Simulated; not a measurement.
**The substitutional impurity Na_Zn in ZnO (P6_3mc) at charge −1**

One charge state (−1) of a substitutional impurity in ZnO (P6_3mc), run in a cell of 72 host atoms with 1 Zn taken out and 1 Na put in.

Method: plane-wave PAW DFT, r2SCAN; relaxation and single points of a defect supercell at fixed charge in a uniform background.

## 1. The structure

The cell holds 72 atoms: 35 Zn, 36 O and 1 Na. Cell: a = 9.705 Å, b = 9.705 Å, c = 10.424 Å, α = 90.0°, β = 90.0°, γ = 120.0°. It derives from ZnO (space group P6_3mc). Nearest the centre at fractional (0.444, 0.556, 0.500): Na38 at 0.00 Å, O11 at 1.97 Å, O43 at 1.97 Å, O35 at 1.97 Å, O40 at 1.98 Å, Zn9 at 3.21 Å, Zn41 at 3.21 Å, Zn13 at 3.21 Å. The cell carries charge −1.

Screening for the image-charge correction: ε∞ = (5.30, 5.30, 5.34), ε0 = (10.07, 10.07, 10.93), from a response run on this crystal (DFPT, PBEsol) at that run's own cell.

The cell's shortest repeat is 9.7 Å.

## 2. Geometry, r2SCAN

Each atom starts 0.05 Å or so off its site in a random direction: a symmetric start keeps its symmetry, and would miss off-centre moves and Jahn–Teller distortions. Forces are taken at one point at (¼, ¼, ¼). The cell holds 1 electron more than the neutral one, with a uniform background that keeps it neutral on the whole.

The input, qm1.relax/input.yaml:

```yaml
crystal:
  lattice:
    - [9.70468648, 0.0, 0.0]
    - [-4.85234324, 8.40450503, 0.0]
    - [0.0, 0.0, 10.424417]
  atoms:
    - { symbol: Zn, position: [0.22222222, 0.11111111, 0.25020876] }
    - { symbol: Zn, position: [0.11111111, 0.22222222, 0.00020876] }
    - { symbol: O, position: [0.22222222, 0.11111111, 0.43994624] }
    - { symbol: O, position: [0.11111111, 0.22222222, 0.18994624] }
    - { symbol: Zn, position: [0.22222222, 0.11111111, 0.75020876] }
    - { symbol: Zn, position: [0.11111111, 0.22222222, 0.50020876] }
    - { symbol: O, position: [0.22222222, 0.11111111, 0.93994624] }
    - { symbol: O, position: [0.11111111, 0.22222222, 0.68994624] }
    - { symbol: Zn, position: [0.22222222, 0.44444444, 0.25020876] }
    - { symbol: Zn, position: [0.11111111, 0.55555556, 0.00020876] }
    - { symbol: O, position: [0.22222222, 0.44444444, 0.43994624] }
    - { symbol: O, position: [0.11111111, 0.55555556, 0.18994624] }
    - { symbol: Zn, position: [0.22222222, 0.44444444, 0.75020876] }
    - { symbol: Zn, position: [0.11111111, 0.55555556, 0.50020876] }
    - { symbol: O, position: [0.22222222, 0.44444444, 0.93994624] }
    - { symbol: O, position: [0.11111111, 0.55555556, 0.68994624] }
    - { symbol: Zn, position: [0.22222222, 0.77777778, 0.25020876] }
    - { symbol: Zn, position: [0.11111111, 0.88888889, 0.00020876] }
    - { symbol: O, position: [0.22222222, 0.77777778, 0.43994624] }
    - { symbol: O, position: [0.11111111, 0.88888889, 0.18994624] }
    - { symbol: Zn, position: [0.22222222, 0.77777778, 0.75020876] }
    - { symbol: Zn, position: [0.11111111, 0.88888889, 0.50020876] }
    - { symbol: O, position: [0.22222222, 0.77777778, 0.93994624] }
    - { symbol: O, position: [0.11111111, 0.88888889, 0.68994624] }
    - { symbol: Zn, position: [0.55555556, 0.11111111, 0.25020876] }
    - { symbol: Zn, position: [0.44444444, 0.22222222, 0.00020876] }
    - { symbol: O, position: [0.55555556, 0.11111111, 0.43994624] }
    - { symbol: O, position: [0.44444444, 0.22222222, 0.18994624] }
    - { symbol: Zn, position: [0.55555556, 0.11111111, 0.75020876] }
    - { symbol: Zn, position: [0.44444444, 0.22222222, 0.50020876] }
    - { symbol: O, position: [0.55555556, 0.11111111, 0.93994624] }
    - { symbol: O, position: [0.44444444, 0.22222222, 0.68994624] }
    - { symbol: Zn, position: [0.55555556, 0.44444444, 0.25020876] }
    - { symbol: Zn, position: [0.44444444, 0.55555556, 0.00020876] }
    - { symbol: O, position: [0.55555556, 0.44444444, 0.43994624] }
    - { symbol: O, position: [0.44444444, 0.55555556, 0.18994624] }
    - { symbol: Zn, position: [0.55555556, 0.44444444, 0.75020876] }
    - { symbol: Na, position: [0.44444444, 0.55555556, 0.50020876] }
    - { symbol: O, position: [0.55555556, 0.44444444, 0.93994624] }
    - { symbol: O, position: [0.44444444, 0.55555556, 0.68994624] }
    - { symbol: Zn, position: [0.55555556, 0.77777778, 0.25020876] }
    - { symbol: Zn, position: [0.44444444, 0.88888889, 0.00020876] }
    - { symbol: O, position: [0.55555556, 0.77777778, 0.43994624] }
    - { symbol: O, position: [0.44444444, 0.88888889, 0.18994624] }
    - { symbol: Zn, position: [0.55555556, 0.77777778, 0.75020876] }
    - { symbol: Zn, position: [0.44444444, 0.88888889, 0.50020876] }
    - { symbol: O, position: [0.55555556, 0.77777778, 0.93994624] }
    - { symbol: O, position: [0.44444444, 0.88888889, 0.68994624] }
    - { symbol: Zn, position: [0.88888889, 0.11111111, 0.25020876] }
    - { symbol: Zn, position: [0.77777778, 0.22222222, 0.00020876] }
    - { symbol: O, position: [0.88888889, 0.11111111, 0.43994624] }
    - { symbol: O, position: [0.77777778, 0.22222222, 0.18994624] }
    - { symbol: Zn, position: [0.88888889, 0.11111111, 0.75020876] }
    - { symbol: Zn, position: [0.77777778, 0.22222222, 0.50020876] }
    - { symbol: O, position: [0.88888889, 0.11111111, 0.93994624] }
    - { symbol: O, position: [0.77777778, 0.22222222, 0.68994624] }
    - { symbol: Zn, position: [0.88888889, 0.44444444, 0.25020876] }
    - { symbol: Zn, position: [0.77777778, 0.55555556, 0.00020876] }
    - { symbol: O, position: [0.88888889, 0.44444444, 0.43994624] }
    - { symbol: O, position: [0.77777778, 0.55555556, 0.18994624] }
    - { symbol: Zn, position: [0.88888889, 0.44444444, 0.75020876] }
    - { symbol: Zn, position: [0.77777778, 0.55555556, 0.50020876] }
    - { symbol: O, position: [0.88888889, 0.44444444, 0.93994624] }
    - { symbol: O, position: [0.77777778, 0.55555556, 0.68994624] }
    - { symbol: Zn, position: [0.88888889, 0.77777778, 0.25020876] }
    - { symbol: Zn, position: [0.77777778, 0.88888889, 0.00020876] }
    - { symbol: O, position: [0.88888889, 0.77777778, 0.43994624] }
    - { symbol: O, position: [0.77777778, 0.88888889, 0.18994624] }
    - { symbol: Zn, position: [0.88888889, 0.77777778, 0.75020876] }
    - { symbol: Zn, position: [0.77777778, 0.88888889, 0.50020876] }
    - { symbol: O, position: [0.88888889, 0.77777778, 0.93994624] }
    - { symbol: O, position: [0.77777778, 0.88888889, 0.68994624] }
  host:
    repeats: [3, 3, 2]
    atoms:
      - { symbol: Zn, position: [0.66666667, 0.33333333, 0.50041752] }
      - { symbol: Zn, position: [0.33333333, 0.66666667, 0.00041752] }
      - { symbol: O, position: [0.66666667, 0.33333333, 0.87989248] }
      - { symbol: O, position: [0.33333333, 0.66666667, 0.37989248] }
total_charge: -1
basis:
  ecutwfc: 500
  xc_grid: 2
hamiltonian:
  xc: r2scan
  pseudopotentials: { kind: paw, paw: { folder: soft_1 } }
kpoints:
  mp_grid: { grid: [1, 1, 1], shift: [0.25, 0.25, 0.25] }
scf:
  occupations: { method: fixed }
  max_iter: 100
output:
  forces: true
  charged_corrections:
    epsilon: [5.3, 5.3, 5.34]
    static_epsilon: [10.07, 10.07, 10.93]
    defect_position: [0.444444, 0.555556, 0.500209]
relax:
  f_tol: 0.02
  max_steps: 80
  random_displacement: { amplitude: 0.05, seed: 7919 }
checkpoint:
  write: "../qm1.relax.run"
  compress: false
  write_wavefunctions: true
  write_every: 100000
```

The run is started by

```bash
> dft run input.yaml --threads 8 --pin off --max-ram 15073MiB --backend cpu --events-out ev --progress --plain --runs-dir out
```

Numbers of over 12 decimals in the logs are rounded to 6 here.

What it wrote:

```text
[... repeated set-up lines and file paths are left out, and long positions are rounded to six places ...]
Engine: dft, aarch64-unknown-linux-gnu
Pseudopotentials: kind: paw
Pseudopotential: Zn, paw, valence charge 12, recommended cutoff 500 eV (meta_gga), soft_1/Zn.paw
Pseudopotential: O, paw, valence charge 6, recommended cutoff 500 eV (meta_gga), soft_1/O.paw
Pseudopotential: Na, paw, valence charge 9, recommended cutoff 500 eV (meta_gga), soft_1/Na.paw
Functional definition: r2SCAN
  parameter k0 = 0.174
  parameter k1 = 0.065
  parameter a1 = 4.9479
  exchange = r2scan_x(k0 = k0, k1 = k1, a1 = a1)
  correlation = r2scan_c
Crystal: 72 atoms, lattice volume = 850.248 Å³
Basis set: ecut = 500 eV, 21561 PW (Γ), exchange–correlation on 144×144×160 points (8 copies of the dense FFT grid, shifted against one another)
Bands: 395, of which v1, the nominal top of the filled ones, is band 323 counted from 1 (322 counted from 0)
Symmetry: 1 space group operations
k-points: 1
Non-local potential: Zn, projectors of the file, l = 0: 2, l = 1: 2, l = 2: 3, l = 3: 1
Non-local potential: O, projectors of the file, l = 0: 2, l = 1: 2, l = 2: 1
Non-local potential: Na, projectors of the file, l = 0: 3, l = 1: 2, l = 2: 1
PAW form: soft (Blöchl's): semilocal exchange-correlation on the pseudo side does not see the compensation charge
PAW frozen core: Zn, regenerated for the run's functional (the file was generated under x = pbe(κ = 0.804, μ = 0.219515), c = pbe(β = 0.066725))
PAW frozen core: O, regenerated for the run's functional (the file was generated under x = pbe(κ = 0.804, μ = 0.219515), c = pbe(β = 0.066725))
PAW frozen core: Na, regenerated for the run's functional (the file was generated under x = pbe(κ = 0.804, μ = 0.219515), c = pbe(β = 0.066725))
PAW one-centre angular grid: Zn, 590 points (default); XC on 160 Gauss nodes
PAW one-centre angular grid: O, 302 points (default); XC on 160 Gauss nodes
PAW one-centre angular grid: Na, 302 points (default); XC on 317 of its mesh's 2451 points in the sphere
Initial density: superposition of atomic densities (chi_scale 0.1, normalization cell, long waves kept (reshape's long-wave potential 0.05 eV rms))
Initial wavefunctions: pseudopotential atomic-orbital guess
Functional: x = r2scan, c = r2scan; τ floored in thin density (d = 2e-4 eV/Å³)
SCF iter   1: F=—  HF=-138386.390468 eV  |F-HF|=—  |Δ(HF+E_count)|=         —  Δρ=1.18e-1  dr2=6.50e1  dr2_τ=1.66e0  ethr=3.10e-3  ⟨swp⟩=5.0  Hψ=1437  notcnv=0  defer=69
preconditioner: auto → Resta (q_TF=auto, 2.606 Å⁻¹)  ε∞=5.7  [insulator: Δε(μ)=3.223 eV  Ē_g=14.976 eV  n_scr=242 (ndim 8)  ℏωp=32.3 eV  f_vac=0.000  ε∞_Penn≈5.7]
SCF iter   2: F=—  HF=-138371.278249 eV  |F-HF|=—  |Δ(HF+E_count)|=    1.51e1  Δρ=3.02e-2  dr2=7.45e0  dr2_τ=3.45e-1  ethr=3.10e-3  ⟨swp⟩=3.0  Hψ=763  notcnv=0  defer=69
SCF iter   3: F=—  HF=-138370.471542 eV  |F-HF|=—  |Δ(HF+E_count)|=   8.07e-1  Δρ=2.12e-2  dr2=3.43e0  dr2_τ=7.42e-2  ethr=1.15e-3  ⟨swp⟩=2.0  Hψ=756  notcnv=0  defer=69
SCF iter   4: F=—  HF=-138370.288312 eV  |F-HF|=—  |Δ(HF+E_count)|=   1.83e-1  Δρ=8.09e-3  dr2=3.58e-1  dr2_τ=1.08e-2  ethr=5.32e-4  ⟨swp⟩=2.0  Hψ=654  notcnv=0  defer=69
SCF iter   5: F=—  HF=-138370.422356 eV  |F-HF|=—  |Δ(HF+E_count)|=   1.34e-1  Δρ=4.53e-3  dr2=1.39e-1  dr2_τ=1.31e-2  ethr=5.54e-5  ⟨swp⟩=2.0  Hψ=755  notcnv=0  defer=70
SCF iter   6: F=—  HF=-138370.384340 eV  |F-HF|=—  |Δ(HF+E_count)|=   3.80e-2  Δρ=1.31e-3  dr2=1.04e-2  dr2_τ=2.68e-4  ethr=2.15e-5  ⟨swp⟩=2.0  Hψ=654  notcnv=0  defer=70
SCF iter   7: F=—  HF=-138370.388417 eV  |F-HF|=—  |Δ(HF+E_count)|=   4.08e-3  Δρ=5.53e-4  dr2=2.40e-3  dr2_τ=1.85e-4  ethr=1.60e-6  ⟨swp⟩=2.0  Hψ=654  notcnv=0  defer=70
SCF iter   8: F=—  HF=-138370.389016 eV  |F-HF|=—  |Δ(HF+E_count)|=   5.99e-4  Δρ=2.75e-4  dr2=5.00e-4  dr2_τ=6.83e-5  ethr=3.72e-7  ⟨swp⟩=2.0  Hψ=654  notcnv=0  defer=70
SCF iter   9: F=—  HF=-138370.388953 eV  |F-HF|=—  |Δ(HF+E_count)|=   6.24e-5  Δρ=9.47e-5  dr2=5.69e-5  dr2_τ=2.01e-6  ethr=7.74e-8  ⟨swp⟩=2.0  Hψ=652  notcnv=0  defer=70
SCF iter  10: F=—  HF=-138370.388963 eV  |F-HF|=—  |Δ(HF+E_count)|=   9.67e-6  Δρ=6.59e-5  dr2=1.99e-5  dr2_τ=5.32e-7  ethr=1.55e-9  ⟨swp⟩=4.0  Hψ=1331  notcnv=0
SCF iter  11: F=-138370.388951 eV  HF=-138370.388952 eV  |F-HF|=1.10e-6  |Δ(HF+E_count)|=   1.05e-5  Δρ=1.73e-5  dr2=1.95e-6  dr2_τ=8.55e-8  ethr=1.55e-9  ⟨swp⟩=4.0  Hψ=1320  notcnv=0
SCF 1 converged in 11 iterations: F = -138370.388951 eV  dr2 = 1.95e-6
  greatest PAW one-centre occupation: 1.002 electrons in one spin orbital (limit 2), on the Na atom at site 37 (counted from 0), in its partial waves of l = 0
relax step   1: F+E_penalty+E_count = -138370.38895132 eV  Δ(F+E_penalty+E_count) = +0.000e0 eV  max|allowed force component| = 3.016e0 eV/Å  Δτ_max = 0.0000 Å  (11 SCF iters, dr2 threshold 1.00e-5 eV, accepted)
[... the SCF cycles and remarks between the steps are left out from here to the last step ...]
relax step   2: F+E_penalty+E_count = -138371.67346498 eV  Δ(F+E_penalty+E_count) = -1.285e0 eV  max|allowed force component| = 1.712e0 eV/Å  Δτ_max = 0.0820 Å  (7 SCF iters, dr2 threshold 1.00e-4 eV, accepted)
relax step   3: F+E_penalty+E_count = -138372.54140534 eV  Δ(F+E_penalty+E_count) = -8.679e-1 eV  max|allowed force component| = 1.341e-1 eV/Å  Δτ_max = 0.1512 Å  (8 SCF iters, dr2 threshold 1.00e-4 eV, accepted)
relax step   4: F+E_penalty+E_count = -138372.55002317 eV  Δ(F+E_penalty+E_count) = -8.618e-3 eV  max|allowed force component| = 2.447e-2 eV/Å  Δτ_max = 0.0215 Å  (7 SCF iters, dr2 threshold 1.12e-6 eV, accepted)
relax step   5: F+E_penalty+E_count = -138372.54831554 eV  Δ(F+E_penalty+E_count) = +1.708e-3 eV  max|allowed force component| = 2.479e-2 eV/Å  Δτ_max = 0.0146 Å  (7 SCF iters, rejected (line search))
SCF iter   1: F=—  HF=-138372.537330 eV  |F-HF|=—  |Δ(HF+E_count)|=         —  Δρ=1.73e-3  dr2=1.09e-2  dr2_τ=6.31e-2  ethr=1.66e-5  ⟨swp⟩=5.0  Hψ=893  notcnv=0  defer=70
SCF iter   2: F=—  HF=-138372.550021 eV  |F-HF|=—  |Δ(HF+E_count)|=   1.27e-2  Δρ=9.16e-4  dr2=2.55e-3  dr2_τ=8.61e-5  ethr=1.69e-6  ⟨swp⟩=3.0  Hψ=757  notcnv=0  defer=70
SCF iter   3: F=—  HF=-138372.550125 eV  |F-HF|=—  |Δ(HF+E_count)|=   1.04e-4  Δρ=1.67e-4  dr2=1.16e-4  dr2_τ=1.92e-5  ethr=3.95e-7  ⟨swp⟩=3.0  Hψ=654  notcnv=0  defer=70
SCF iter   4: F=—  HF=-138372.550156 eV  |F-HF|=—  |Δ(HF+E_count)|=   3.09e-5  Δρ=5.61e-5  dr2=1.76e-5  dr2_τ=2.31e-6  ethr=1.79e-8  ⟨swp⟩=2.0  Hψ=619  notcnv=0  defer=68
SCF iter   5: F=—  HF=-138372.550858 eV  |F-HF|=—  |Δ(HF+E_count)|=   7.03e-4  Δρ=2.12e-5  dr2=2.88e-6  dr2_τ=1.39e-7  ethr=2.72e-9  ⟨swp⟩=2.0  Hψ=616  notcnv=0  defer=66
SCF iter   6: F=—  HF=-138372.550860 eV  |F-HF|=—  |Δ(HF+E_count)|=   1.79e-6  Δρ=1.25e-5  dr2=8.71e-7  dr2_τ=4.73e-8  ethr=4.46e-10  ⟨swp⟩=2.0  Hψ=649  notcnv=0  defer=66
SCF iter   7: F=-138372.550860 eV  HF=-138372.550860 eV  |F-HF|=9.14e-9  |Δ(HF+E_count)|=   3.33e-7  Δρ=2.60e-6  dr2=3.91e-8  dr2_τ=1.84e-9  ethr=1.55e-11  ⟨swp⟩=2.0  Hψ=1338  notcnv=0
SCF 6 converged in 7 iterations: F = -138372.550860 eV  dr2 = 3.91e-8
relax step   6: F+E_penalty+E_count = -138372.55085974 eV  Δ(F+E_penalty+E_count) = -8.366e-4 eV  max|allowed force component| = 5.708e-3 eV/Å  Δτ_max = 0.0073 Å  (7 SCF iters, accepted)
NSCF: frozen V_eff on 1 k-points
the band table was solved once a step of the walk had ended and its energy, with any forces and stress, was formed, with the checks that follow a solve (1537 applications of the Hamiltonian). They found nothing against the state; [...]
iter 1 solved again at ethr=6.03e-12 eV; its pass at ethr=3.10e-3 eV (dr2=3.90e-8 eV) is discarded
SCF iter   1: F=—  HF=-138372.550860 eV  |F-HF|=—  |Δ(HF+E_count)|=         —  Δρ=2.60e-6  dr2=3.90e-8  dr2_τ=1.84e-9  ethr=6.03e-12  ⟨swp⟩=2.0  Hψ=1395  notcnv=0
SCF iter   2: F=-138372.550860 eV  HF=-138372.550860 eV  |F-HF|=3.23e-9  |Δ(HF+E_count)|=   1.14e-8  Δρ=1.47e-6  dr2=1.61e-8  dr2_τ=5.24e-10  ethr=6.03e-12  ⟨swp⟩=3.0  Hψ=969  notcnv=0
SCF 7 converged in 2 iterations: F = -138372.550860 eV  dr2 = 1.61e-8
NSCF: frozen V_eff on 1 k-points
the band table was solved once a step of the walk had ended and its energy, with any forces and stress, was formed, with the checks that follow a solve (1112 applications of the Hamiltonian). They found nothing against the state; [...]
SCF converged after 2 iterations
Free energy (F): -138372.550860 eV
Harris-Foulkes:  -138372.550860 eV  (|F-HF|=3.23e-9)
Internal energy: -138372.550860 eV  (E = F + TS)
E sigma→0 (E₀):  -138372.550860 eV
Fermi energy:    6.713855 eV
--- Per-component energies (eV) ---
  E_band       = 605.058051
  E_kinetic    = 11328.166797
  E_local      = -79748.323445  (includes V_loc(G=0)·N_el)
  E_nonlocal   = 31272.165730
  E_hartree    = 30038.880628
  E_xc         = -5022.392328
  E_vxc        = -5505.136964  (∫ρ·V_xc dr)
  E_paw        = -73390.692963  (= ΣΔE_a)
  E_vpaw       = -17146.031271  (= ΣTr[D̂ρ^β])
  E_aug_tail   = 0.011646  (compensation charges beyond the density's cutoff)
  E_vtau       = 326.449959  (kinetic-family band-sum trace: ∫τ·v_τ [+ j·A + Jᵃ·Aᵃ] dr)
  E_ewald      = -52842.799187
  E_core_change = -7.567738  (= ΣΔE_core)
  E_smearing   = -0.000000  (= −TS)
  E_closure    = 0.000000  (closes the sum)
  E_deformation_potential = -14.121892  (in the stress; not in F)
  Σ components = -138372.550860   (vs F -138372.550860, Δ=0.00e0)
--- Forces (eV/Å), atoms counted from 1 ---
  atom   1  Zn    -0.00138089    -0.00006702    -0.00024237
  atom   2  Zn    -0.00035239    -0.00402295     0.00126794
  [... 6 atoms left out ...]
  atom   9  Zn     0.00157240     0.00081018    -0.00191832
  [... 1 atom left out ...]
  atom  11  O     -0.00002867    -0.00270667     0.00118677
  [... 1 atom left out ...]
  atom  13  Zn     0.00082788    -0.00184247     0.00080410
  [... 19 atoms left out ...]
  atom  33  Zn    -0.00243987     0.00044286    -0.00294945
  [... 1 atom left out ...]
  atom  35  O     -0.00323124     0.00273893     0.00583060
  [... 2 atoms left out ...]
  atom  38  Na    -0.00190659    -0.00203600    -0.00395638
  [... 1 atom left out ...]
  atom  40  O      0.00066394    -0.00290363     0.00263211
  atom  41  Zn    -0.00029874    -0.00062986    -0.00191798
  [... 1 atom left out ...]
  atom  43  O     -0.00076671     0.00053424     0.00442260
  [... 1 atom left out ...]
  atom  45  Zn     0.00177742     0.00232532     0.00172882
  [... 27 atoms left out ...]
  max |Σ_I F_I| component: 8.85e-3 eV/Å
--- Charged-cell corrections in eV (Makov–Payne, q = -1.000 e, ε = [10.070, 10.070, 10.930]) ---
  F (periodic)     = -138372.550860  (uncorrected; the corrections below are reported, never added to it)
  E_corr1          = +0.209311  (monopole, q²α_M/2ε̄L, of the cell on which ε is isotropic)
  F Makov-Payne    = -138372.341548  (F + E_corr1; no measured alignment; for a localised charge, not one spread in a band: unchecked)
  no potential alignment in this run, which stands beside a crystal: run the host's input off dft write-host-input, and read the two finished runs by dft place-levels (neither reads a slab, a wire or a sheet, whose cell leaves a vacuum)
--- Band table (eV) ---
  k-point 0: bands = ["-44.0330", "-14.5525", "-14.5521", "-14.5472", [... 387 left out ...] "17.6317", "17.6554", "17.7842", "17.8647"]
--- Relaxed structure (6 steps of the walk, 5 accepted, 0 SCFs on fresh bases) ---
  F+E_penalty+E_count = -138372.55085974 eV   max|allowed force component| = 5.708e-3 eV/Å
  atoms:
    - { symbol: Zn, position: [0.222507, 0.111289, 0.251771] }
    - { symbol: Zn, position: [0.109950, 0.221258, 0.000617] }
    [... 6 atoms left out ...]
    - { symbol: Zn, position: [0.221722, 0.443864, 0.249735] }
    [... 1 atom left out ...]
    - { symbol: O, position: [0.201386, 0.434285, 0.433274] }
    [... 1 atom left out ...]
    - { symbol: Zn, position: [0.221977, 0.444137, 0.752227] }
    [... 19 atoms left out ...]
    - { symbol: Zn, position: [0.555878, 0.443722, 0.249540] }
    [... 1 atom left out ...]
    - { symbol: O, position: [0.565285, 0.434289, 0.433234] }
    [... 2 atoms left out ...]
    - { symbol: Na, position: [0.444216, 0.555688, 0.501710] }
    [... 1 atom left out ...]
    - { symbol: O, position: [0.444339, 0.555302, 0.711662] }
    - { symbol: Zn, position: [0.555741, 0.777878, 0.249689] }
    [... 1 atom left out ...]
    - { symbol: O, position: [0.565393, 0.798443, 0.433201] }
    [... 1 atom left out ...]
    - { symbol: Zn, position: [0.555447, 0.777631, 0.752202] }
    [... 27 atoms left out ...]
```

It took 2.5 min on 8 threads of Arm Neoverse V1, shared host; peak memory 2.9 GiB; 19 min of CPU time.

The steps of the relaxation:

| step | energy less that of the first step (eV) | largest force component (eV/Å) |
| --- | --- | --- |
| 1 | 0.0000 | 3.0157 |
| 2 | -1.2845 | 1.7116 |
| 3 | -2.1525 | 0.1341 |
| 4 | -2.1611 | 0.0245 |
| 5 | -2.1594 | 0.0248 |
| 6 | -2.1619 | 0.0057 |

Relaxation step 5 was tried and not accepted.

The atoms that moved most (Å, from the sites as typed, ahead of the random displacement, the mean shift of all atoms taken out):

| atom | dx | dy | dz | length |
| --- | --- | --- | --- | --- |
| O40 | 0.002 | -0.001 | 0.221 | 0.221 |
| O43 | -0.003 | 0.175 | -0.076 | 0.190 |
| O11 | -0.151 | -0.084 | -0.075 | 0.188 |
| O35 | 0.146 | -0.084 | -0.075 | 0.184 |
| O15 | -0.023 | -0.009 | 0.031 | 0.040 |
| O47 | -0.003 | 0.024 | 0.031 | 0.040 |
| O39 | 0.017 | -0.010 | 0.031 | 0.037 |
| Zn34 | -0.003 | 0.002 | -0.034 | 0.034 |

The largest force component ends at 0.0057 eV/Å, within the tolerance of 0.02 eV/Å. The energy fell by 2.16 eV, counted from the randomly displaced start.

Neighbours of Na38 at the end:

| atom | distance (Å) |
| --- | --- |
| O35 | 2.159 |
| O43 | 2.162 |
| O11 | 2.162 |
| O40 | 2.189 |
| Zn45 | 3.209 |
| Zn13 | 3.211 |
| Zn37 | 3.213 |
| Zn41 | 3.223 |
| Zn9 | 3.224 |
| Zn62 | 3.228 |
| Zn70 | 3.228 |
| Zn30 | 3.229 |
| Zn46 | 3.231 |
| Zn6 | 3.231 |
| Zn14 | 3.231 |
| Zn33 | 3.232 |

(Continued in part 2 of 2.)

[Logs are printed without paths, hosts, clocks, repeated set-up lines and the standing remarks that a program may print on its own settings, such as how far it seeks lower states.]

[Hosts, paths, dates, database ids (printed as entryN), source tags and the programs' standing remarks are cut or masked in the printed files.]

[A defect's name tells the site on which it was built; relaxed atoms can leave that site.]

[For some hosts the program warned that the k-mesh of the response run may be too coarse for force constants and the static dielectric constant; such warnings are not shown here.]
